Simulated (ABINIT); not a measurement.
# A GW chain in ABINIT: MgO (P6_3mc)

Aim: the G0W0 gap of MgO (P6_3mc) on LDA, step by step.

Calculated with ABINIT 10.8.3; LDA and many-body steps on it, plane waves.

### 1. The starting structure

It takes space group P6_3mc (No. 186, hexagonal). Conventional cell: a = 3.308 Å, b = 3.308 Å, c = 4.983 Å, α = 90.00°, β = 90.00°, γ = 120.00°. Mg has 4 O at 1.97 to 1.99 Å nearest. Nearest to O lie 4 Mg at 1.97 to 1.99 Å. Farther neighbours and most contacts between anions are not listed.

Coordinates:

```cif
data_structure
_symmetry_space_group_name_H-M 'P 1'
_symmetry_Int_Tables_number 1
_cell_length_a 3.3078
_cell_length_b 3.3078
_cell_length_c 4.9829
_cell_angle_alpha 90.000
_cell_angle_beta 90.000
_cell_angle_gamma 120.000
_cell_volume 47.22
loop_
_atom_site_label
_atom_site_type_symbol
_atom_site_fract_x
_atom_site_fract_y
_atom_site_fract_z
_atom_site_occupancy
Mg1 Mg 0.33333 0.66667 0.00216 1
Mg2 Mg 0.66667 0.33333 0.50216 1
O3 O 0.33333 0.66667 0.40244 1
O4 O 0.66667 0.33333 0.90244 1
```

The cell and positions are those that the Materials Project relaxed with its own functionals (PBE, PBE+U or r2SCAN), kept fixed. This is not the form that MgO usually takes at ambient conditions.

### 2. Ground state

This step: ABINIT 10.8.3; DFT, LDA, plane waves, norm-conserving pseudopotentials.

The ground-state density comes first.

run.abi reads:

```
acell 3*1.0 Angstrom
rprim 
  3.307786986490 0.000000000027 0.000000000000
  -1.653893493269 2.864627560595 0.000000000000
  0.000000000000 0.000000000000 4.982881670000
ntypat 2
znucl 12 8
natom 4
typat 1 1 2 2
xred 
  0.333333333333 0.666666666667 0.002159740000
  0.666666666667 0.333333333333 0.502159740000
  0.333333333333 0.666666666667 0.402440260000
  0.666666666667 0.333333333333 0.902440260000
pp_dirpath "pseudos"
pseudos "Mg.upf, O.upf"
ecut 38
ngkpt 6 6 4
nshiftk 1
shiftk 0 0 0
kptopt 1
chksymbreak 0
nband 22
occopt 1
tolvrs 1e-10
nstep 60
prtwf 0
indata_prefix "in"
outdata_prefix "out"
tmpdata_prefix "tmp"
```

Started as:

```sh
$ OMP_NUM_THREADS=1 mpirun -n 4 abinit run.abi > log
```

Numbers of over 12 decimals in the logs are rounded to 6 here.

The log of the run:

```text
.Version 10.8.3 of ABINIT. v10.8.2 released Aug 2026.

 Symmetries : space group P6_3 m c (#186); Bravais hP (primitive hexag.)
================================================================================
 Values of the parameters that define the memory need of the present run
     intxc =       0    ionmov =       0      iscf =       7    lmnmax =       5
     lnmax =       5     mgfft =      54  mpssoang =       3    mqgrid =    3001
     natom =       4  nloc_mem =       1    nspden =       1   nspinor =       1
    nsppol =       1      nsym =      12    n1xccc =    2501    ntypat =       2
    occopt =       1   xclevel =       1
-    mband =          22        mffmem =           1         mkmem =           6
       mpw =        3588          nfft =       69984          nkpt =          21
================================================================================
  Rough estimation (10% accuracy) of disk space for files :
================================================================================

--------------------------------------------------------------------------------
------------- Echo of variables that govern the present computation ------------
--------------------------------------------------------------------------------
 -outvars: echo values of preprocessed input variables --------
            acell      1.8897261259E+00  1.8897261259E+00  1.8897261259E+00 Bohr

      chksymbreak           0
             ecut      3.80000000E+01 Hartree
-          fftalg         312

              ixc       -1012
              kpt      0.00000000E+00  0.00000000E+00  0.00000000E+00
                       1.66666667E-01  0.00000000E+00  0.00000000E+00
                       3.33333333E-01  0.00000000E+00  0.00000000E+00
                       5.00000000E-01  0.00000000E+00  0.00000000E+00
                       1.66666667E-01  1.66666667E-01  0.00000000E+00
                       3.33333333E-01  1.66666667E-01  0.00000000E+00
                       3.33333333E-01  3.33333333E-01  0.00000000E+00
                       0.00000000E+00  0.00000000E+00  2.50000000E-01
                       1.66666667E-01  0.00000000E+00  2.50000000E-01
   [... 10 further rows ...]
                       3.33333333E-01  1.66666667E-01  5.00000000E-01
                       3.33333333E-01  3.33333333E-01  5.00000000E-01
         kptrlatt        6    0    0      0    6    0      0    0    4
          kptrlen      3.75048689E+01
P           mkmem           6
            natom           4
            nband          22
            ngfft          36      36      54
             nkpt          21
            nstep          60
             nsym          12
           ntypat           2
              occ      2.000000  2.000000  2.000000  2.000000  2.000000  2.000000
                       2.000000  2.000000  2.000000  2.000000  2.000000  2.000000
                       2.000000  2.000000  2.000000  2.000000  0.000000  0.000000
                       0.000000  0.000000  0.000000  0.000000
            prtwf           0
            rprim      3.3077869865E+00  2.7000000000E-11  0.0000000000E+00
[...]
spgroup         186

           tolvrs      1.00000000E-10

             xred      3.3333333333E-01  6.6666666667E-01  2.1597400000E-03
[...]
znucl       12.00000    8.00000

================================================================================

 chkinp: Checking input parameters for consistency.

================================================================================
== DATASET  1 ==================================================================
-   mpi_nproc: 4, omp_nthreads: 1 (-1 if OMP is not activated)

--- !DatasetInfo
iteration_state: {dtset: 1, }
dimensions: {natom: 4, nkpt: 21, mband: 22, nsppol: 1, nspinor: 1, nspden: 1, mpw: 3588, }
cutoff_energies: {ecut:  38.0, pawecutdg:  -1.0, }
electrons: {nelect:   3.20000000E+01, charge:   0.00000000E+00, occopt:   1.00000000E+00, tsmear:   1.00000000E-02, }

 Real(R)+Recip(G) space primitive vectors, cartesian coordinates (Bohr,Bohr^-1):
 R(1)=  6.2508115  0.0000000  0.0000000  G(1)=  0.1599792  0.0923641  0.0000000
 R(2)= -3.1254057  5.4133615  0.0000000  G(2)=  0.0000000  0.1847281  0.0000000
 R(3)=  0.0000000  0.0000000  9.4162817  G(3)=  0.0000000  0.0000000  0.1061990
 Unit cell volume ucvol=  3.1862722E+02 bohr^3
 Angles (23,13,12)=  9.00000000E+01  9.00000000E+01  1.20000000E+02 degrees

 getcut: wavevector=  0.0000  0.0000  0.0000  ngfft=  36  36  54
         ecut(hartree)=     38.000   => boxcut(ratio)=   2.06660

--- Pseudopotential description ------------------------------------------------
- Mg Generated using ONCVPSP code by D. R. Hamann
- 12.00000  10.00000  180309                  znucl, zion, pspdat
12 -1012 1 -1 1510                            pspcod,pspxc,lmax,lloc,mmax
     nproj     2     2     0
  pspatm : epsatm=    9.23542517
         --- l  ekb(1:nproj) -->
[...]
pspatm: atomic psp has been read  and splines computed

- O Generated using ONCVPSP code by D. R. Hamann
-  8.00000   6.00000  201201                  znucl, zion, pspdat
12 -1012 2 -1 926                             pspcod,pspxc,lmax,lloc,mmax
     nproj     2     2     1
  pspatm : epsatm=    6.27558587
[...]
tolerances: {tolvrs: 1.00E-10, }

     iter   Etot(hartree)      deltaE(h)  residm     vres2
 ETOT  1  -151.45498936456    -1.515E+02 1.254E-01 9.328E+02
 ETOT  2  -151.41701801720     3.797E-02 1.612E-02 1.122E+03
 ETOT  3  -151.80808471028    -3.911E-01 1.018E-02 1.636E+01
 ETOT  4  -151.81308592453    -5.001E-03 1.237E-03 5.812E-01
 ETOT  5  -151.81324690512    -1.610E-04 6.108E-04 1.496E-02
 ETOT  6  -151.81324958436    -2.679E-06 2.930E-04 2.959E-03
 ETOT  7  -151.81325040815    -8.238E-07 1.851E-04 1.289E-05
 ETOT  8  -151.81325041147    -3.323E-09 8.275E-05 2.693E-07
 ETOT  9  -151.81325041156    -8.569E-11 4.780E-05 3.268E-09
 ETOT 10  -151.81325041156    -5.400E-13 2.077E-05 3.422E-10
 ETOT 11  -151.81325041156    -3.126E-12 1.161E-05 1.160E-11

 At SCF step   11       vres2   =  1.16E-11 < tolvrs=  1.00E-10 =>converged.

 Cartesian components of stress tensor (hartree/bohr^3)
  sigma(1 1)=  1.84772402E-04  sigma(3 2)=  0.00000000E+00
  sigma(2 2)=  1.84772402E-04  sigma(3 1)=  0.00000000E+00
  sigma(3 3)=  1.69018262E-04  sigma(2 1)=  2.14737529E-15

--- !ResultsGS
iteration_state: {dtset: 1, }
comment   : Summary of ground state results
lattice_vectors:
- [  6.2508115,   0.0000000,   0.0000000, ]
- [ -3.1254057,   5.4133615,   0.0000000, ]
- [  0.0000000,   0.0000000,   9.4162817, ]
lattice_lengths: [   6.25081,    6.25081,    9.41628, ]
lattice_angles: [ 90.000,  90.000, 120.000, ] # degrees, (23, 13, 12)
lattice_volume:   3.1862722E+02
convergence: {deltae: -3.126E-12, res2:  1.160E-11, residm:  1.161E-05, diffor: null, }
etotal    :  -1.51813250E+02
entropy   :   0.00000000E+00
fermie    :   7.30644150E-02
cartesian_stress_tensor: # hartree/bohr^3
- [  1.84772402E-04,   2.14737529E-15,   0.00000000E+00, ]
- [  2.14737529E-15,   1.84772402E-04,   0.00000000E+00, ]
- [  0.00000000E+00,   0.00000000E+00,   1.69018262E-04, ]
pressure_GPa:  -5.2817E+00
xred      :
- [  3.3333E-01,   6.6667E-01,   2.1597E-03, Mg]
- [  6.6667E-01,   3.3333E-01,   5.0216E-01, Mg]
- [  3.3333E-01,   6.6667E-01,   4.0244E-01,  O]
- [  6.6667E-01,   3.3333E-01,   9.0244E-01,  O]
cartesian_forces: # hartree/bohr
- [ -3.36536958E-31,   3.30309495E-30,   7.36700197E-04, ]
- [  1.00961087E-30,   5.63469139E-30,   7.36700197E-04, ]
- [ -1.68268479E-30,  -5.24609198E-30,  -7.36700197E-04, ]
- [  1.00961087E-30,  -3.69169436E-30,  -7.36700197E-04, ]
force_length_stats: {min:   7.36700197E-04, max:   7.36700197E-04, mean:   7.36700197E-04, }

 Integrated electronic density in atomic spheres:
 ------------------------------------------------
 Atom  Sphere_radius  Integrated_density
[...]
4        2.00000          6.25429356
================================================================================

 ----iterations are completed or convergence reached----

 Mean square residual over all n,k,spin=   56.544E-09; max=  11.612E-06
 reduced coordinates (array xred) for    4 atoms
       0.333333333333      0.666666666667      0.002159740000
       0.666666666667      0.333333333333      0.502159740000
       0.333333333333      0.666666666667      0.402440260000
       0.666666666667      0.333333333333      0.902440260000
 rms dE/dt=  4.0052E-03; max dE/dt=  6.9916E-03; dE/dt below (all hartree)
    1       0.000000000000      0.000000000000     -0.006882381301
    2       0.000000000000      0.000000000000     -0.006882381301
    3       0.000000000000      0.000000000000      0.006991571830
    4       0.000000000000      0.000000000000      0.006991571830

 cartesian coordinates (angstrom) at end:
    1     -1.6e-11     1.909752     0.010762
    2      1.653893     0.954876     2.502203
    3     -1.6e-11     1.909752     2.005312
    4      1.653893     0.954876     4.496753

 cartesian forces (hartree/bohr) at end:
    1     -0.000000     0.000000     0.0007367
    2      0.000000     0.000000     0.0007367
    3     -0.000000    -0.000000    -0.0007367
    4      0.000000    -0.000000    -0.0007367
 frms,max,avg= 4.2533406E-04 7.3670020E-04   0.000E+00  0.000E+00 -5.798E-06 h/b

 cartesian forces (eV/Angstrom) at end:
    1     -0.000000     0.000000     0.037883
    2      0.000000     0.000000     0.037883
    3     -0.000000    -0.000000    -0.037883
    4      0.000000    -0.000000    -0.037883
 frms,max,avg= 2.1871557E-02 3.7882647E-02   0.000E+00  0.000E+00 -2.981E-04 e/A
 length scales=  1.889726125908  1.889726125908  1.889726125908 bohr
              =  1.000000000000  1.000000000000  1.000000000000 angstroms
 prteigrs : about to open file out_EIG
 Fermi (or HOMO) energy (hartree) =   0.07306   Average Vxc (hartree)=  -0.38801
 Eigenvalues (hartree) for nkpt=  21  k points:
 kpt#   1, nband= 22, wtk=  0.00694, kpt=  0.0000  0.0000  0.0000 (reduced coord)
  -2.53961   -2.53944   -1.34521   -1.34336   -1.34308   -1.34308   -1.34274   -1.34274
  -0.51235   -0.48025   -0.04923    0.04396    0.04396    0.05667    0.05667    0.07306
   0.19725    0.37936    0.44647    0.58291    0.58291    0.65718
 prteigrs : prtvol=0 or 1, do not print more k-points.

--- !EnergyTerms
iteration_state     : {dtset: 1, }
comment             : Components of total free energy in Hartree
kinetic             :  9.01996613008330E+01
hartree             :  4.93489115375277E+01
xc                  : -2.38160680521000E+01
Ewald energy        : -8.35302083942087E+01
psp_core            :  3.11556778602325E+00
local_psp           : -1.45291583662518E+02
non_local_psp       : -4.18395309271213E+01
total_energy        : -1.51813250411564E+02
total_energy_eV     : -4.13104899420691E+03
band_energy         : -2.80153133508001E+01

 Cartesian components of stress tensor (hartree/bohr^3)
  sigma(1 1)=  1.84772402E-04  sigma(3 2)=  0.00000000E+00
  sigma(2 2)=  1.84772402E-04  sigma(3 1)=  0.00000000E+00
  sigma(3 3)=  1.69018262E-04  sigma(2 1)=  2.14737529E-15

-Cartesian components of stress tensor (GPa)         [Pressure= -5.2817E+00 GPa]
- sigma(1 1)=  5.43619175E+00  sigma(3 2)=  0.00000000E+00
- sigma(2 2)=  5.43619174E+00  sigma(3 1)=  0.00000000E+00
- sigma(3 3)=  4.97268896E+00  sigma(2 1)=  6.31779622E-11

== END DATASET(S) ==============================================================
================================================================================

 -outvars: echo values of variables after computation  --------
           etotal     -1.5181325041E+02
            nband          22
             nkpt          21
          spgroup         186
 [... the other variables as echoed above ...]

 Calculation completed.
```

Run time: 18 s. Hardware: 4 MPI ranks of Arm Neoverse V1, shared host; peak memory 0.31 GiB; 73 s of CPU time.

Numbers from this step:

| Item | Value |
| --- | --- |
| total energy | -4131.0490 eV |
| gap | 3.379 eV |
| k of the valence top | 0, 0, 0 |
| k of the conduction bottom | 0, 0, 0 |
| least direct gap | 3.379 eV |
| pressure | -5.282 GPa |

The gap is direct, at Γ.

The cutoff was set for levels, not for stress, so the pressure can be off by some GPa.

(Continued in part 2 of 3.)

[Paths, hosts, dates, memory and timing lines, banners, echoed tables and standing remarks are left out of the program output.]

[Logs are printed without paths, hosts, clocks, repeated set-up lines and the standing remarks that a program may print on its own settings, such as how far it seeks lower states.]

[Runs of the session that timed out or met a known fault of the program may be left out.]

[Hosts, paths, dates, database ids (printed as entryN), source tags and the programs' standing remarks are cut or masked in the printed files.]

[G0W0 gaps are taken among the corrected bands and points alone; a level outside them can change the order at an edge.]

[Where the unnamed code stands beside ABINIT at settings called matched, ABINIT's density can come from a denser mesh and the files from another edition; pairs whose starting gaps differed by over 0.03 eV were left out, so agreement reads better than it is.]
